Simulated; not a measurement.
# MnN: which magnetic order is lowest

Aim: find out whether MnN carries moments, and which collinear order costs least.

Calculated with an electronic-structure code; LDA; plane-wave spin-polarised DFT, collinear, default PAW files, self-consistent single point.

In doubt: warnings of the run leave room for a lower electronic state (steps 5, 6), so energies may not be the lowest and differences between runs may mislead.

## 1. Starting point

Symmetry: P6_3mc, No. 186, hexagonal system. The conventional cell has a = 2.951 Å, b = 2.951 Å, c = 5.279 Å, α = 90.00°, β = 90.00°, γ = 120.00°. Nearest to Mn lie 4 N at 1.87 Å. Nearest to N lie 4 Mn at 1.87 Å. Farther neighbours and most contacts between anions are not listed.

## 2. Order 1, typed as ferro ++

The first start has every moment pointing the same way.

input.yaml

```yaml
crystal:
  lattice:
    - [2.9507624969, 0.0, 0.0]
    - [-1.4753812484, 2.5554352828, 0.0]
    - [0.0, 0.0, 5.279154]
  atoms:
    - { symbol: Mn, position: [0.66666667, 0.33333333, 0.987772], spin: 4.5 }
    - { symbol: Mn, position: [0.33333333, 0.66666667, 0.487772], spin: 4.5 }
    - { symbol: "N", position: [0.66666667, 0.33333333, 0.634228] }
    - { symbol: "N", position: [0.33333333, 0.66666667, 0.134228] }
magnetization:
  spin_polarized: true
kpoints:
  mp_grid: { grid: [10, 10, 4] }
hamiltonian:
  xc: lda
scf:
  occupations: { method: fermi_dirac, width: 0.02 }
checkpoint:
  write: ground.run
  compress: false
  write_wavefunctions: false
  write_every: 100000
```

Command:

```sh
$ dft run input.yaml --threads 2 --pin off --max-ram 5120MiB --backend cpu --events-out ev --progress --plain --runs-dir out
```

Numbers of over 12 decimals in the logs are rounded to 6 here.

What it wrote:

```text
Engine: dft, aarch64-unknown-linux-gnu
Pseudopotentials: kind: paw
Pseudopotential: Mn, paw, valence charge 15, recommended cutoff 420 eV (normal), Mn.paw
Pseudopotential: N, paw, valence charge 5, recommended cutoff 420 eV (normal), N.paw
Functional definition: SPW92
  exchange = slater_x
  correlation = pw_c
Crystal: 4 atoms, lattice volume = 39.807 Å³
Basis set: ecut = 420 eV, 761 PW (Γ)
Bands: 30, of which v1, the nominal top of the filled ones, is band 20 counted from 1 (19 counted from 0)
Symmetry: 12 space group operations
Space group: P63mc (ITA 186), of the structure as read, at distance tolerance 3.4e-5 Å
Magnetic group: BNS 186.203 (UNI 1433), of the structure as read, at distance tolerance 3.4e-5 Å
k-points: 42 of 400 (time reversal used)
Non-local potential: Mn, projectors of the file, l = 0: 3, l = 1: 2, l = 2: 3, l = 3: 1
Non-local potential: N, projectors of the file, l = 0: 2, l = 1: 2, l = 2: 1
PAW form: soft (Blöchl's): semilocal exchange-correlation on the pseudo side does not see the compensation charge
PAW frozen core: Mn, regenerated for the run's functional, and the local potential with it (the file was generated under x = pbe(κ = 0.804, μ = 0.219515), c = pbe(β = 0.066725))
PAW frozen core: N, regenerated for the run's functional, and the local potential with it (the file was generated under x = pbe(κ = 0.804, μ = 0.219515), c = pbe(β = 0.066725))
PAW one-centre angular grid: Mn, 590 points (default); XC on 64 Gauss nodes
PAW one-centre angular grid: N, 110 points (default); XC on 64 Gauss nodes
Initial density: superposition of atomic densities (chi_scale 0.1, normalization cell, long waves kept (reshape's long-wave potential 0.00 eV rms))
Starting moments: Σ|m| = 9 μB on 2 of 4 sites
Initial wavefunctions: pseudopotential atomic-orbital guess
Functional: x = slater, c = lda
SCF iter   1: F=—  HF=-8432.922318 eV  |F-HF|=—  |Δ(HF+E_count)|=         —  Δρ=2.10e-1 (↑2.10e-1 ↓1.65e-1)  dr2=2.59e0  dr2_m=1.24e1  M=3.862 μB ∫|m|=4.062 μB  β_m=0.30  ethr=3.10e-3  ⟨swp⟩=4.9  Hψ=8626  notcnv=0
Mixer restart at iter 1: flushing history
preconditioner: auto → Kerker (q_TF=auto, 2.730 Å⁻¹)  [metal: Δε(μ)=0.012 eV  Ē_g=10.940 eV  σ=0.020 eV  W_gap=0.15  n_scr=10 (ndim 8)  ℏωp=28.8 eV  f_vac=0.000  D(μ)=3.71/eV (n_scr^D=36)]
spin=Collinear: Kerker preconditioning applied to the charge; magnetization (m = ρ↑ − ρ↓) channel mixes plain (no charge-response kernel on spin).
SCF iter   2: F=—  HF=-8430.683612 eV  |F-HF|=—  |Δ(HF+E_count)|=    2.24e0  Δρ=1.30e-1 (↑1.26e-1 ↓1.30e-1)  dr2=5.25e-1  dr2_m=5.83e0  M=3.849 μB ∫|m|=4.101 μB  β_m=0.58  ethr=3.10e-3  ⟨swp⟩=2.0  Hψ=3762  notcnv=0  defer=248
SCF iter   3: F=—  HF=-8431.809727 eV  |F-HF|=—  |Δ(HF+E_count)|=    1.13e0  Δρ=7.55e-2 (↑7.55e-2 ↓5.86e-2)  dr2=1.60e-1  dr2_m=1.58e0  M=2.798 μB ∫|m|=3.060 μB  β_m=0.70  ethr=1.31e-3  ⟨swp⟩=3.0  Hψ=5128  notcnv=0  defer=249
SCF iter   4: F=—  HF=-8431.545797 eV  |F-HF|=—  |Δ(HF+E_count)|=         —  Δρ=8.82e-3 (↑8.82e-3 ↓6.86e-3)  dr2=5.27e-2  dr2_m=6.76e-3  M=2.381 μB ∫|m|=2.603 μB  β_m=0.70  ethr=4.00e-4  ⟨swp⟩=2.8  Hψ=5312  notcnv=0  defer=247
Mixer restart at iter 4: flushing history
SCF iter   5: F=—  HF=-8431.582107 eV  |F-HF|=—  |Δ(HF+E_count)|=   3.63e-2  Δρ=5.68e-3 (↑5.68e-3 ↓3.60e-3)  dr2=1.44e-2  dr2_m=1.15e-3  M=2.374 μB ∫|m|=2.576 μB  β_m=0.75  ethr=1.32e-4  ⟨swp⟩=2.4  Hψ=4042  notcnv=0  defer=247
SCF iter   6: F=—  HF=-8431.599219 eV  |F-HF|=—  |Δ(HF+E_count)|=   1.71e-2  Δρ=9.67e-4 (↑9.67e-4 ↓9.06e-4)  dr2=9.06e-4  dr2_m=9.01e-5  M=2.381 μB ∫|m|=2.584 μB  β_m=0.74  ethr=3.59e-5  ⟨swp⟩=3.0  Hψ=5074  notcnv=0  defer=247
SCF iter   7: F=—  HF=-8431.601251 eV  |F-HF|=—  |Δ(HF+E_count)|=   2.03e-3  Δρ=1.13e-3 (↑1.13e-3 ↓9.77e-4)  dr2=1.18e-3  dr2_m=9.79e-6  M=2.380 μB ∫|m|=2.580 μB  β_m=0.84  ethr=2.27e-6  ⟨swp⟩=2.0  Hψ=4627  notcnv=0  defer=247
SCF iter   8: F=—  HF=-8431.601483 eV  |F-HF|=—  |Δ(HF+E_count)|=   2.32e-4  Δρ=3.79e-4 (↑3.79e-4 ↓2.90e-4)  dr2=1.08e-4  dr2_m=2.54e-6  M=2.381 μB ∫|m|=2.583 μB  β_m=0.85  ethr=2.27e-6  ⟨swp⟩=2.7  Hψ=4027  notcnv=0  defer=247
SCF iter   9: F=—  HF=-8431.601521 eV  |F-HF|=—  |Δ(HF+E_count)|=   3.83e-5  Δρ=6.91e-5 (↑6.32e-5 ↓6.91e-5)  dr2=6.74e-6  dr2_m=8.94e-8  M=2.382 μB ∫|m|=2.583 μB  β_m=0.93  ethr=2.71e-7  ⟨swp⟩=3.0  Hψ=4353  notcnv=0  defer=247
SCF iter  10: F=—  HF=-8431.601524 eV  |F-HF|=—  |Δ(HF+E_count)|=   3.36e-6  Δρ=2.04e-5 (↑2.04e-5 ↓1.94e-5)  dr2=6.62e-7  dr2_m=1.56e-8  M=2.382 μB ∫|m|=2.584 μB  β_m=0.96  ethr=1.69e-8  ⟨swp⟩=1.5  Hψ=2978  notcnv=0  defer=247
SCF iter  11: F=—  HF=-8431.601525 eV  |F-HF|=—  |Δ(HF+E_count)|=   2.74e-7  Δρ=4.38e-6 (↑4.35e-6 ↓4.38e-6)  dr2=2.99e-8  dr2_m=3.14e-10  M=2.382 μB ∫|m|=2.584 μB  β_m=0.98  ethr=1.66e-9  ⟨swp⟩=1.0  Hψ=2520  notcnv=0  defer=247
SCF iter  12: F=-8431.601525 eV  HF=-8431.601525 eV  |F-HF|=1.06e-10  |Δ(HF+E_count)|=   1.01e-8  Δρ=6.45e-7 (↑6.45e-7 ↓6.15e-7)  dr2=4.43e-10  dr2_m=1.20e-12  M=2.382 μB ∫|m|=2.584 μB  ethr=7.48e-11  ⟨swp⟩=1.1  Hψ=6244  notcnv=0
SCF 1 converged in 12 iterations: F = -8431.601525 eV  dr2 = 4.43e-10
  greatest PAW one-centre occupation: 1.001 electrons in one spin orbital (limit 2), on the Mn atom at site 1 (counted from 0), in its partial waves of l = 1
SCF converged after 12 iterations
Magnetization: 2.3822 μB (21.1911 up, 18.8089 down)
Absolute magnetization: 2.5835 μB (∫|ρ↑−ρ↓|, with the PAW one-centre terms)
Spin contamination: 0.0311 ħ² per cell (⟨S²⟩ above its minimum at these occupations)
Per-site moments (μB) at R_I (Å): [(1.043955, 0.769895), (1.043955, 0.769895), (-0.041689, 0.769895), (-0.041689, 0.769895)]
Free energy (F): -8431.601525 eV
Harris-Foulkes:  -8431.601525 eV  (|F-HF|=1.06e-10)
Internal energy: -8431.598099 eV  (E = F + TS)
E sigma→0 (E₀):  -8431.599812 eV
Entropy (-TS):   -0.003426 eV (-0.856 meV/atom)
Fermi energy:    14.080674 eV
--- Per-component energies (eV) ---
  E_band       = -467.265219
  E_kinetic    = 871.432836
  E_local      = -4317.168167  (includes V_loc(G=0)·N_el)
  E_nonlocal   = 579.956252
  E_hartree    = 1735.054468
  E_xc         = -345.364694
  E_vxc        = -443.391749  (∫ρ·V_xc dr)
  E_paw        = -2715.158511  (= ΣΔE_a)
  E_vpaw       = -628.203238  (= ΣTr[D̂ρ^β])
  E_aug_tail   = 0.000158  (compensation charges beyond the density's cutoff)
  E_ewald      = -4241.278434
  E_core_change = 0.927994  (= ΣΔE_core)
  E_smearing   = -0.003426  (= −TS)
  E_closure    = -0.000000  (closes the sum)
  Σ components = -8431.601525   (vs F -8431.601525, Δ=0.00e0)
```

Run time: 7.3 s. Hardware: 2 threads of Arm Neoverse V1, shared host; peak memory 0.39 GiB; 14 s of CPU time.

The column dr2 measures how far the density is from self-consistency, as an energy; F and HF (Harris–Foulkes) agree once it is small.

Site moment by atom:

```
atom  site moment (μB)
 Mn1              1.04
 Mn2              1.04
  N3             -0.04
  N4             -0.04
```

The run ends ferromagnetic, with moments up to 1.04 μB.

## 3. Start 2: antiferro +−

Opposed moments come next; the k mesh has the same density, so that energies compare.

Changes to input.yaml since step 2:

```diff
@@ -7,3 +7,3 @@
     - { symbol: Mn, position: [0.66666667, 0.33333333, 0.987772], spin: 4.5 }
-    - { symbol: Mn, position: [0.33333333, 0.66666667, 0.487772], spin: 4.5 }
+    - { symbol: Mn, position: [0.33333333, 0.66666667, 0.487772], spin: -4.5 }
     - { symbol: "N", position: [0.66666667, 0.33333333, 0.634228] }
```

What it wrote:

```text
[...]
Crystal: 4 atoms, lattice volume = 39.807 Å³
Basis set: ecut = 420 eV, 761 PW (Γ)
Bands: 30, of which v1, the nominal top of the filled ones, is band 20 counted from 1 (19 counted from 0)
Symmetry: 6 space group operations
[...]
k-points: 50 of 400 (time reversal used)
[...]
Starting moments: Σ|m| = 9 μB on 2 of 4 sites
Starting magnetic order: altermagnet, g-wave, bulk spin-momentum locking; spin-degenerate planes through Γ normal to [0 0 1], [1 -1 0], [1 2 0], [2 1 0] of the run's lattice
[...]
SCF iter   1: F=—  HF=-8432.661563 eV  |F-HF|=—  |Δ(HF+E_count)|=         —  Δρ=1.74e-1 (↑1.74e-1 ↓1.74e-1)  dr2=2.76e0  dr2_m=1.03e1  M=-0.000 μB ∫|m|=4.478 μB  β_m=0.30  ethr=3.10e-3  ⟨swp⟩=4.1  Hψ=10235  notcnv=0  defer=7
[...]
SCF iter  24: F=-8431.601525 eV  HF=-8431.601525 eV  |F-HF|=5.87e-9  |Δ(HF+E_count)|=  1.89e-10  Δρ=2.06e-6 (↑1.28e-6 ↓2.06e-6)  dr2=6.47e-9  dr2_m=8.03e-11  M=2.382 μB ∫|m|=2.584 μB  ethr=1.38e-11  ⟨swp⟩=1.0  Hψ=7575  notcnv=0
SCF 1 converged in 24 iterations: F = -8431.601525 eV  dr2 = 6.47e-9
[...]
WARN: the starting moments were not kept: 1 of 2 ended reversed and 1 kept their direction, counting a site from 0.1 μB. The largest reversed, site 1 (counted from 0, in the order of the report's site_moments_mub), started with -4.5 μB and closes at +1.0e0 μB in its sphere. The starting moments cancel, and the net magnetisation is 2.4e0 μB in size, over 0.1 of its absolute magnetisation of 2.5e0 μB. The SCF closed on [...]
SCF converged after 24 iterations
Magnetization: 2.3822 μB (21.1911 up, 18.8089 down)
Absolute magnetization: 2.5835 μB (∫|ρ↑−ρ↓|, with the PAW one-centre terms)
[...]
Per-site moments (μB) at R_I (Å): [(1.043957, 0.769895), (1.043953, 0.769895), (-0.041690, 0.769895), (-0.041687, 0.769895)]
Free energy (F): -8431.601525 eV
[...]
Internal energy: -8431.598099 eV  (E = F + TS)
E sigma→0 (E₀):  -8431.599812 eV
Entropy (-TS):   -0.003426 eV (-0.856 meV/atom)
Fermi energy:    14.080684 eV
[...]
```

Run time: 18 s. Hardware: 2 threads; peak memory 0.42 GiB; 35 s of CPU time.

Site moment by atom:

```
atom  site moment (μB)
 Mn1              1.04
 Mn2              1.04
  N3             -0.04
  N4             -0.04
```

The run ends ferromagnetic, with moments up to 1.04 μB; some typed moments turned over.

## 4. Order 3, typed as antiferro q=(0,1/2,0) +−+−

Wavevectors q are in fractions of the reciprocal vectors of the first cell as typed.

The cell is doubled to 8 atoms to hold this order.

input.yaml, the sections that differ from step 3:

```yaml
crystal:
  lattice:
    - [2.9507624969, 0.0, 0.0]
    - [-2.9507624968, 5.1108705656, 0.0]
    - [0.0, 0.0, 5.279154]
  atoms:
    - { symbol: Mn, position: [0.66666667, 0.166666665, 0.987772], spin: 4.5 }
    - { symbol: Mn, position: [0.66666667, 0.666666665, 0.987772], spin: -4.5 }
    - { symbol: Mn, position: [0.33333333, 0.333333335, 0.487772], spin: 4.5 }
    - { symbol: Mn, position: [0.33333333, 0.833333335, 0.487772], spin: -4.5 }
    - { symbol: "N", position: [0.66666667, 0.166666665, 0.634228] }
    - { symbol: "N", position: [0.66666667, 0.666666665, 0.634228] }
    - { symbol: "N", position: [0.33333333, 0.333333335, 0.134228] }
    - { symbol: "N", position: [0.33333333, 0.833333335, 0.134228] }
kpoints:
  mp_grid: { grid: [10, 5, 4] }
# magnetization, hamiltonian, scf, checkpoint: as in step 3
```

What it wrote:

```text
[...]
Crystal: 8 atoms, lattice volume = 79.615 Å³
Basis set: ecut = 420 eV, 1549 PW (Γ)
Bands: 59, of which v1, the nominal top of the filled ones, is band 40 counted from 1 (39 counted from 0)
Symmetry: 4 space group operations
[...]
k-points: 54 of 200 (time reversal used)
[...]
Starting moments: Σ|m| = 18 μB on 4 of 8 sites
[...]
Per-site moments (μB) at R_I (Å): [(1.260882, 0.769895), (-1.260882, 0.769895), (1.260882, 0.769895), (-1.260882, 0.769895), (-0.041701, 0.769895), (0.041701, 0.769895), (-0.041701, 0.769895), (0.041701, 0.769895)]
Free energy (F): -16863.124765 eV
[...]
Internal energy: -16863.113795 eV  (E = F + TS)
E sigma→0 (E₀):  -16863.119280 eV
Entropy (-TS):   -0.010970 eV (-1.371 meV/atom)
Fermi energy:    14.032599 eV
[...]
[key lines of the parts left out:]
SCF converged after 11 iterations
Magnetization: 0.0000 μB (40.0000 up, 40.0000 down)
```

Wall time 22 s (2 threads); peak memory 0.57 GiB; 42 s of CPU time.

Site moment by atom:

```
atom  site moment (μB)
 Mn1              1.26
 Mn2             -1.26
 Mn3              1.26
 Mn4             -1.26
  N5             -0.04
  N6              0.04
  N7             -0.04
  N8              0.04
```

The run ends antiferromagnetic, with moments up to 1.26 μB, 9.79 meV an atom above the first run in free energy.

## 5. Order 4, typed as antiferro q=(0,1/2,1/2) +−+−

A self-consistent run from these starting moments shows which magnetic state they lead to.

This order needs a doubled cell of 8 atoms.

This run holds the same structure in another cell (c 5.279 → 6.048 Å, α 90.0 → 60.8°, β 90.0 → 104.1°).

input.yaml, the sections that differ from step 4:

```yaml
crystal:
  lattice:
    - [2.9507624969, 0.0, 0.0]
    - [-2.9507624968, 5.1108705656, 0.0]
    - [-1.4753812484, 2.5554352828, 5.279154]
  atoms:
    - { symbol: Mn, position: [0.66666667, 0.672780665, 0.987772], spin: 4.5 }
    - { symbol: Mn, position: [0.66666667, 0.172780665, 0.987772], spin: -4.5 }
    - { symbol: Mn, position: [0.33333333, 0.089447335, 0.487772], spin: 4.5 }
    - { symbol: Mn, position: [0.33333333, 0.589447335, 0.487772], spin: -4.5 }
    - { symbol: "N", position: [0.66666667, 0.849552665, 0.634228] }
    - { symbol: "N", position: [0.66666667, 0.349552665, 0.634228] }
    - { symbol: "N", position: [0.33333333, 0.266219335, 0.134228] }
    - { symbol: "N", position: [0.33333333, 0.766219335, 0.134228] }
kpoints:
  mp_grid: { grid: [9, 9, 9] }
# magnetization, hamiltonian, scf, checkpoint: as in step 4
```

What it wrote:

```text
[...]
Crystal: 8 atoms, lattice volume = 79.615 Å³
Basis set: ecut = 420 eV, 1541 PW (Γ)
Bands: 59, of which v1, the nominal top of the filled ones, is band 40 counted from 1 (39 counted from 0)
Symmetry: 2 space group operations
[...]
k-points: 205 of 729 (time reversal used)
[...]
Starting moments: Σ|m| = 18 μB on 4 of 8 sites
[...]
Per-site moments (μB) at R_I (Å): [(1.321467, 0.769895), (-1.321467, 0.769895), (1.338627, 0.769895), (-1.338627, 0.769895), (-0.043591, 0.769895), (0.043591, 0.769895), (-0.00397233, 0.769895), (0.00397233, 0.769895)]
Free energy (F): -16863.096435 eV
[...]
Internal energy: -16863.083400 eV  (E = F + TS)
E sigma→0 (E₀):  -16863.089918 eV
Entropy (-TS):   -0.013035 eV (-1.629 meV/atom)
Fermi energy:    14.046102 eV
[...]
[key lines of the parts left out:]
SCF converged after 15 iterations
Magnetization: 0.0000 μB (40.0000 up, 40.0000 down)
```

Wall time 94 s (2 threads); peak memory 1.2 GiB; 3.1 min of CPU time.

The run ends antiferromagnetic, with moments up to 1.34 μB, 13.3 meV an atom above the first run in free energy.

## 6. Run 5 (antiferro q=(0,0,1/2) +−+−)

The density is converged from the given moments; the state reached depends on that start.

The cell is doubled to 8 atoms to hold this order.

This run holds the same structure in another cell (b 5.902 → 2.951 Å, c 6.048 → 10.558 Å, α 60.8 → 90.0°, β 104.1 → 90.0°).

input.yaml, the sections that differ from step 5:

```yaml
crystal:
  lattice:
    - [2.9507624969, 0.0, 0.0]
    - [-1.4753812484, 2.5554352828, 0.0]
    - [0.0, 0.0, 10.558308]
  atoms:
    - { symbol: Mn, position: [0.66666667, 0.33333333, 0.493886], spin: 4.5 }
    - { symbol: Mn, position: [0.66666667, 0.33333333, 0.993886], spin: -4.5 }
    - { symbol: Mn, position: [0.33333333, 0.66666667, 0.243886], spin: 4.5 }
    - { symbol: Mn, position: [0.33333333, 0.66666667, 0.743886], spin: -4.5 }
    - { symbol: "N", position: [0.66666667, 0.33333333, 0.317114] }
    - { symbol: "N", position: [0.66666667, 0.33333333, 0.817114] }
    - { symbol: "N", position: [0.33333333, 0.66666667, 0.067114] }
    - { symbol: "N", position: [0.33333333, 0.66666667, 0.567114] }
kpoints:
  mp_grid: { grid: [10, 10, 2] }
# magnetization, hamiltonian, scf, checkpoint: as in step 5
```

What it wrote:

```text
[...]
Crystal: 8 atoms, lattice volume = 79.615 Å³
Basis set: ecut = 420 eV, 1535 PW (Γ)
Bands: 59, of which v1, the nominal top of the filled ones, is band 40 counted from 1 (39 counted from 0)
Symmetry: 6 space group operations
[...]
k-points: 28 of 200 (time reversal used)
[...]
Starting moments: Σ|m| = 18 μB on 4 of 8 sites
[...]
Per-site moments (μB) at R_I (Å): [(1.067860, 0.769895), (-1.067860, 0.769895), (1.262204, 0.769895), (-1.262204, 0.769895), (-0.048399, 0.769895), (0.048399, 0.769895), (0.023846, 0.769895), (-0.023846, 0.769895)]
Free energy (F): -16863.047457 eV
[...]
Internal energy: -16863.035478 eV  (E = F + TS)
E sigma→0 (E₀):  -16863.041468 eV
Entropy (-TS):   -0.011979 eV (-1.497 meV/atom)
Fermi energy:    14.053729 eV
[...]
[key lines of the parts left out:]
SCF converged after 14 iterations
Magnetization: 0.0000 μB (40.0000 up, 40.0000 down)
```

It took 16 s on 2 threads; peak memory 0.46 GiB; 30 s of CPU time.

The run ends antiferromagnetic, with moments up to 1.26 μB, 19.4 meV an atom above the first run in free energy.

(Continued in part 2 of 2.)

[Logs and program files are shortened in this print: banners, set-up blocks, solver, clock and traceback lines can be left out without a mark of their own.]

[Logs are printed without paths, hosts, clocks, repeated set-up lines and the standing remarks that a program may print on its own settings, such as how far it seeks lower states.]

[Hosts, paths, dates, database ids (printed as entryN), source tags and the programs' standing remarks are cut or masked in the printed files.]

[Where a cell is said to come from a database of computed structures, the database is the Materials Project.]
